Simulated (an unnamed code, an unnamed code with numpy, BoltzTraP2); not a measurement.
# AgCl: band edges, effective masses and transport, part 3 of 4

Aim: where do the bands of AgCl have their extrema, how heavy are electrons and holes, and what Seebeck coefficient follows?

unnamed code; DFT PBEsol, scalar-relativistic, plane waves, PAW.

So far, gap on the ground-state mesh (eV): step 2 (a first look on a coarse mesh) 0.608; step 3 (relaxing the atoms, k-mesh 8×8×6, smearing width 0.02 eV) 0.624; step 5 (k-mesh 8×8×6, smearing width 0.01 eV, other band count) 0.624.

The database entry behind the starting cell lists a pressure of 8.6 GPa, so it need not match the best structure at ambient conditions.

**6. Boltzmann transport at constant relaxation time**

The bands are interpolated by star functions and summed on a fine mesh. With rigid bands and one relaxation time τ, the Seebeck coefficient is free of τ and the conductivities scale with it.

This step: DFT PBEsol, scalar-relativistic, plane waves, PAW (unnamed code with numpy post-processing).

This step gave:

```
hole density-of-states mass at 300 K     : 1.46 m_e, all valleys
electron density-of-states mass at 300 K : 0.255 m_e, all valleys; rough where light
gap used                                 : 0.6241 eV
```

Rigid bands, constant relaxation time; rows that the mesh does not resolve are left out. Transport, by row:

```
T (K)  doping (cm^-3, + holes)  mu - E_VBM (eV)  S x (uV/K)  S y (uV/K)  S z (uV/K)  sigma/tau x (1/(Ω m s))  sigma/tau y (1/(Ω m s))  sigma/tau z (1/(Ω m s))  kappa_e/tau x (W/(m K s))  kappa_e/tau y (W/(m K s))  kappa_e/tau z (W/(m K s))  S² sigma/tau x (W/(m K² s))  S² sigma/tau y (W/(m K² s))  S² sigma/tau z (W/(m K² s))  R_H, B along z (cm³/C)  Lorenz number (1e-8 V²/K²)  conductivity mass (m_e)  minority/majority carriers  mean S with tau ~ 1/DOS (uV/K)
  300                 -1.00e21             1.74        -8.7        -2.6        -5.3                  6.88e19                  7.25e19                  6.24e19                    4.98e14                    5.44e14                    4.91e14                       5.17e9                       4.87e8                       1.73e9                -0.00617                        2.51                    0.415                    2.60e-31                            -1.2
  300                 -3.00e20            1.192       -18.5       -25.4       -16.5                  2.64e19                  2.81e19                  2.52e19                    1.88e14                    2.02e14                    1.68e14                       9.06e9                      1.82e10                       6.87e9                 -0.0206                        2.34                    0.318                    1.40e-21                            -7.9
  300                  1.00e17           0.1574         782       762.8       783.5                  4.12e15                  6.20e15                  3.10e14                    2.84e10                    3.65e10                     3.85e9                       2.52e9                       3.61e9                       1.90e8                    61.5                        2.15                    0.795                     4.70e-7                           671.6
  300                  1.00e18           0.0977       583.9       564.6       585.8                  4.12e16                  6.19e16                  3.09e15                    2.84e11                    3.65e11                    3.84e10                      1.40e10                      1.97e10                       1.06e9                    6.15                        2.15                    0.796                     4.60e-9                           473.6
  300                  3.00e18            0.069       489.9       470.5       492.7                  1.23e17                  1.86e17                  9.22e15                    8.50e11                    1.09e12                    1.15e11                      2.96e10                      4.11e10                       2.24e9                    2.05                        2.16                    0.797                    5.10e-10                           379.9
  300                  1.00e19           0.0369       388.4       368.6       394.2                  4.08e17                  6.15e17                  3.02e16                    2.83e12                    3.62e12                    3.86e11                      6.15e10                      8.36e10                       4.69e9                   0.614                        2.16                    0.803                    4.40e-11                           279.3
  300                  3.00e19           0.0057       299.5       278.7       314.1                  1.20e18                  1.82e18                  8.64e16                    8.42e12                    1.07e13                    1.17e12                      1.08e11                      1.41e11                       8.52e9                   0.204                        2.18                    0.817                    4.40e-12                           193.2
  300                  1.00e20          -0.0339       211.5       187.5       254.9                  3.81e18                  5.78e18                  2.60e17                    2.77e13                    3.50e13                    3.99e12                      1.70e11                      2.03e11                      1.69e10                  0.0604                        2.26                    0.858                    2.90e-13                           113.7
  300                  3.00e20          -0.0816       147.3       118.8       247.5                  1.08e19                  1.53e19                  7.76e17                    8.18e13                    1.05e14                    1.22e13                      2.34e11                      2.17e11                      4.75e10                  0.0199                        2.47                    0.943                    1.50e-14                            55.2
  300                  1.00e21          -0.1548        95.4        86.7       223.5                  3.47e19                  3.91e19                  4.83e18                    2.46e14                    3.13e14                    4.06e13                      3.16e11                      2.95e11                      2.41e11                 0.00607                        2.54                     1.07                    2.70e-16                            21.6
  600                 -3.00e20            1.187         -37       -37.6       -37.7                  2.61e19                  2.79e19                  2.42e19                    3.70e14                    3.96e14                    3.43e14                      3.57e10                      3.95e10                      3.43e10                 -0.0207                        2.37                    0.325                    7.30e-11                           -16.9
  600                 -1.00e20           0.9054       -71.7       -72.5       -72.5                  9.77e18                  1.04e19                  8.91e18                    1.31e14                    1.39e14                    1.20e14                      5.03e10                      5.45e10                      4.68e10                 -0.0624                        2.24                    0.291                     5.00e-8                           -42.1
  600                 -1.00e19           0.6463      -216.5      -217.3      -216.8                  1.06e18                  1.12e18                  9.62e17                    1.23e13                    1.30e13                    1.11e13                      4.98e10                      5.27e10                      4.52e10                  -0.625                        1.93                    0.269                     7.50e-5                          -173.2
  600                 -3.00e18           0.5711      -313.8      -314.4      -314.4                  3.22e17                  3.38e17                  2.91e17                    3.75e12                    4.00e12                    3.30e12                      3.17e10                      3.34e10                      2.88e10                   -2.08                        1.94                    0.267                      0.0011                            -266
  600                 -1.00e18            0.511      -401.4      -400.9      -405.7                  1.09e17                  1.14e17                  9.83e16                    1.70e12                    1.92e12                    1.18e12                      1.76e10                      1.84e10                      1.62e10                   -6.13                        2.49                    0.266                        0.01                          -356.4
  600                 -1.00e17           0.4158      -390.7        -354      -528.5                  2.00e16                  2.16e16                  1.64e16                    3.00e12                    3.75e12                    7.34e11                       3.06e9                       2.71e9                       4.59e9                   -27.4                        21.5                        -                        0.39                          -505.5
  600                  1.00e17           0.3676        39.5       120.7      -449.3                  1.28e16                  1.50e16                  7.23e15                    4.52e12                    5.25e12                    1.33e12                     19900000                       2.18e8                       1.46e9                   -17.4                        52.9                        -                         0.4                          -555.3
  600                  1.00e18            0.274       672.1         664       581.5                  3.62e16                  4.78e16                  6.35e15                    2.04e12                    2.25e12                    1.55e12                      1.63e10                      2.11e10                       2.15e9                     5.3                        10.8                    0.945                       0.011                           -67.8
  600                  3.00e18           0.2176       621.4       603.8         733                  1.04e17                  1.39e17                  1.61e16                    2.00e12                    2.49e12                    8.70e11                      4.03e10                      5.06e10                       8.67e9                    2.02                        3.44                    0.979                      0.0012                           369.1
  600                  1.00e19            0.155       523.5       504.8       663.9                  3.46e17                  4.60e17                  5.29e16                    5.02e12                    6.61e12                    1.17e12                      9.49e10                      1.17e11                      2.33e10                   0.616                        2.48                    0.984                     1.10e-4                           386.9
  600                  3.00e19           0.0971       430.9       412.2       573.4                  1.03e18                  1.37e18                  1.60e17                    1.45e13                    1.93e13                    3.01e12                      1.92e11                      2.33e11                      5.25e10                   0.205                        2.39                    0.989                     1.20e-5                           306.2
  600                  1.00e20           0.0312       332.3       314.3       473.1                  3.40e18                  4.46e18                  5.50e17                    4.72e13                    6.33e13                    9.59e12                      3.76e11                      4.40e11                      1.23e11                  0.0614                        2.38                        1                     9.80e-7                             211
  600                  3.00e20          -0.0348       249.4       234.3       382.2                  9.96e18                  1.26e19                  1.81e18                    1.35e14                    1.82e14                    2.75e13                      6.19e11                      6.93e11                      2.64e11                  0.0203                        2.35                     1.04                     9.10e-8                           133.2
  600                  1.00e21          -0.1213         171       167.2       273.9                  3.13e19                  3.70e19                  7.80e18                    3.99e14                    5.29e14                    9.37e13                      9.15e11                      1.04e12                      5.86e11                 0.00603                        2.24                     1.11                     5.10e-9                              72
  900                 -3.00e20            1.179       -55.3       -55.4       -56.4                  2.58e19                  2.76e19                  2.40e19                    5.33e14                    5.70e14                    4.96e14                      7.88e10                      8.48e10                      7.63e10                 -0.0207                         2.3                    0.328                     4.40e-7                           -26.4
  900                 -1.00e20           0.8914      -102.9      -103.6      -104.1                  9.60e18                  1.02e19                  8.78e18                    1.83e14                    1.95e14                    1.69e14                      1.02e11                      1.10e11                      9.51e10                 -0.0625                        2.13                    0.296                     5.40e-5                           -64.9
  900                 -3.00e19            0.709      -180.3      -181.1      -181.7                  3.05e18                  3.22e18                  2.77e18                    5.58e13                    5.96e13                    4.97e13                      9.90e10                      1.06e11                      9.13e10                  -0.208                        2.03                    0.281                      0.0019                          -137.3
  900                 -1.00e19           0.5974      -256.8      -256.4      -263.1                  1.06e18                  1.12e18                  9.60e17                    2.71e13                    3.03e13                    1.93e13                      7.01e10                      7.38e10                      6.65e10                    -0.6                        2.71                    0.275                       0.023                          -217.5
  900                 -3.00e18           0.5097      -284.4      -274.6        -328                  4.11e17                  4.37e17                  3.58e17                    3.32e13                    3.96e13                    1.47e13                      3.32e10                      3.30e10                      3.86e10                   -1.45                        8.05                        -                         0.2                          -298.6
  900                 -1.00e18           0.4685      -227.8      -204.1      -334.2                  2.74e17                  2.96e17                  2.24e17                    4.51e13                    5.38e13                    1.80e13                      1.42e10                      1.23e10                      2.50e10                   -1.88                        16.4                        -                        0.56                          -338.5
  900                 -1.00e17           0.4478      -161.7      -128.7      -319.4                  2.32e17                  2.54e17                  1.78e17                    5.21e13                    6.16e13                    2.10e13                       6.06e9                       4.21e9                      1.82e10                   -1.92                        22.5                        -                        0.94                          -357.6
  900                  1.00e17           0.4432      -142.7      -107.6      -313.6                  2.25e17                  2.47e17                  1.70e17                    5.36e13                    6.32e13                    2.18e13                       4.58e9                       2.86e9                      1.67e10                    -1.9                          24                        -                        0.94                          -361.7
  900                  1.00e18           0.4228       -41.6         1.3      -273.5                  2.02e17                  2.26e17                  1.39e17                    5.92e13                    6.87e13                    2.56e13                       3.50e8                       356000                      1.04e10                   -1.65                        30.1                        -                        0.56                          -378.5
  900                  3.00e18           0.3835       200.1       242.9      -112.4                  1.95e17                  2.28e17                  1.04e17                    6.15e13                    6.89e13                    3.31e13                       7.81e9                      1.35e10                       1.32e9                  -0.657                        34.4                        -                        0.21                          -400.6
  900                  1.00e19           0.3057       496.1       503.7       387.9                  3.41e17                  4.20e17                  1.11e17                    3.95e13                    4.33e13                    3.17e13                      8.38e10                      1.07e11                      1.67e10                   0.356                        14.6                    0.998                       0.028                          -320.2
  900                  3.00e19           0.2218         494       488.2       564.7                  9.18e17                  1.14e18                  2.55e17                    2.86e13                    3.47e13                    1.74e13                      2.24e11                      2.73e11                      8.14e10                   0.192                        3.87                      1.1                      0.0033                            66.5
  900                  1.00e20           0.1267       404.1         397       503.6                  3.00e18                  3.73e18                  8.32e17                    5.64e13                    7.47e13                    1.83e13                      4.90e11                      5.88e11                      2.11e11                  0.0605                        2.19                     1.12                     2.90e-4                             247
  900                  3.00e20           0.0363       315.1       309.6       411.5                  8.86e18                  1.09e19                  2.58e18                    1.55e14                    2.06e14                    4.46e13                      8.79e11                      1.04e12                      4.37e11                  0.0201                        2.02                     1.14                     3.00e-5                           199.1
  900                  1.00e21          -0.0732       223.4       222.6       303.7                  2.82e19                  3.40e19                  9.51e18                    4.76e14                    6.18e14                    1.52e14                      1.41e12                      1.69e12                      8.78e11                 0.00591                        1.93                     1.18                     2.20e-6                           127.6
```

Mean of the diagonal. Table of Seebeck coefficient by p-type doping:

```
p-type doping (cm^-3)  300 K (μV/K)  600 K (μV/K)  900 K (μV/K)
               1.0e17           776         -96.4          -188
               1.0e18           578           639          -105
               3.0e18           484           653           110
               1.0e19           384           564           463
               3.0e19           297           472           516
               1.0e20           218           373           435
               3.0e20           171           289           345
               1.0e21           135           204           250
```

The density of states by energy, zero at the valence-band maximum; read off at these points:

```
energy (eV)  density of states (states/eV/cell)
      -1.40                                4.90
      -1.20                                4.25
      -1.00                                4.01
      -0.88                                4.29
      -0.80                                4.14
      -0.60                                3.82
      -0.40                                3.36
      -0.20                                1.41
       0.00                               0.012
       0.20                                   0
       0.40                                   0
       0.60                                   0
       0.80                               0.023
       1.00                               0.023
       1.20                              0.0820
       1.40                              0.0710
       1.60                               0.104
       1.80                               0.103
       2.00                               0.172
```

The hot, lightly doped rows show conduction by both carriers. Its onset is set by the gap, which a semilocal level does not get right.

Settings: bands on 12×12×8 points, 1973 star functions (5 a point), sums on 63×55×42; no shift of the gap.

The thermal density-of-states mass of electrons, 0.26 mₑ, agrees with 0.25 mₑ from the curvature and the valley count.

Wall times in the study that this comes from, which may hold more runs than are used here (unnamed code, PBEsol, AgCl, 4 atoms, cutoff 420 eV), all on 2 threads of Intel Xeon Platinum 8375C at 2.90GHz (Ice Lake), shared host:

| run | k-mesh | dense mesh | wall time |
| --- | --- | --- | --- |
| SCF | 6×4×4 | – | 1.8 s |
| relaxation of atoms | 8×8×6 | – | 32 s |
| SCF, dense-mesh levels and bands, from a saved state | 8×8×6 | 12×12×8 | 15 s |
| SCF and states at listed k-points, from a saved state | 8×8×6 | – | 8.5 s |

[end of part 3 of 4]

[Launcher and loader lines and one remark on files are left out of these logs.]

[Logs are printed without paths, hosts, clocks, repeated set-up lines and the standing remarks that a program may print on its own settings, such as how far it seeks lower states.]

[Hosts, paths, dates, database ids (printed as entryN), source tags and the programs' standing remarks are cut or masked in the printed files.]
